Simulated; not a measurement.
Consider EuNiGe3, space group I4mm.

Symmetry: I4mm, No. 107, tetragonal system. Conventional cell: a = 4.332 Å, b = 4.332 Å, c = 9.813 Å, α = 90.00°, β = 90.00°, γ = 90.00°. Nearest to Eu lie 12 Ge at 3.17 to 3.30 Å and 5 Ni at 3.38 to 3.42 Å. Nearest to Ni lie 5 Ge at 2.33 to 2.37 Å and 5 Eu at 3.38 to 3.42 Å. Nearest to Ge lie 2 Ni at 2.37 Å and 6 Ge at 2.70 to 3.06 Å and 4 Eu at 3.24 to 3.30 Å. Nearest to Ge lie 1 Ni at 2.33 Å and 4 Ge at 2.70 Å and 4 Eu at 3.17 Å. Farther neighbours are not listed.

```
Eu Ni Ge
1.0
    -2.16576    2.16576    4.90648
     2.16576   -2.16576    4.90648
     2.16576    2.16576   -4.90648
Eu Ni Ge
1 1 3
Direct
  0.00163 0.00163 0.00000
  0.34594 0.34594 0.00000
  0.24737 0.74737 0.50000
  0.74737 0.24737 0.50000
  0.58318 0.58318 0.00000
```

Method: PBEsol with U = 6 eV on Eu f; plane-wave spin-polarised DFT, collinear, default PAW files, self-consistent single point. Run with cutoff 420 eV, 12×12×12 k-mesh, Fermi-Dirac occupations, smearing width 0.15 eV, initial order ferro ++, supercell matrix ([1, 0, 0], [0, 1, 0], [0, 0, 1]), start orbitals atoms, starting moments 7 1 0 0 0 μB. The run is spin-polarised. Functional: PBEsol with U = 6 eV on Eu f. The cell is a computed entry of a database, at its computed volume; whether it is the phase that this substance takes at low temperature was not checked, so the results belong to this structure alone. The 4f shell is half filled, so it carries no orbital moment to first order.

What does the calculation give for the site moment?

By Hund's rule a half-filled 4f shell holds seven parallel spins, so Eu carries about 7 μB. The site moments add up to 6.81 μB, near the cell's 6.96 μB; the rest lies between the atoms. Symmetry leaves 4 kinds of site among the 5 atoms, and equivalent atoms carry values of equal size. Of the site moment by atom, the largest in size is 6.88 μB, on Eu1.

Site moment by atom:

```csv
atom,site moment (μB)
Eu1,6.88
Ni2,-0.03
Ge3,-0.01
Ge4,-0.01
Ge5,-0.01
```

Run time: 2.4 min on 4 threads of Arm Neoverse V2, shared host (SCF, PBEsol+U, spin-polarised, EuNiGe3, 5 atoms, k-mesh 12×12×12, cutoff 420 eV).

[Logs and program files are shortened in this print: banners, set-up blocks, solver, clock and traceback lines can be left out without a mark of their own.]

[Logs are printed without paths, hosts, clocks, repeated set-up lines and the standing remarks that a program may print on its own settings, such as how far it seeks lower states.]

[Hosts, paths, dates, database ids (printed as entryN), source tags and the programs' standing remarks are cut or masked in the printed files.]

[Where a cell is said to come from a database of computed structures, the database is the Materials Project.]
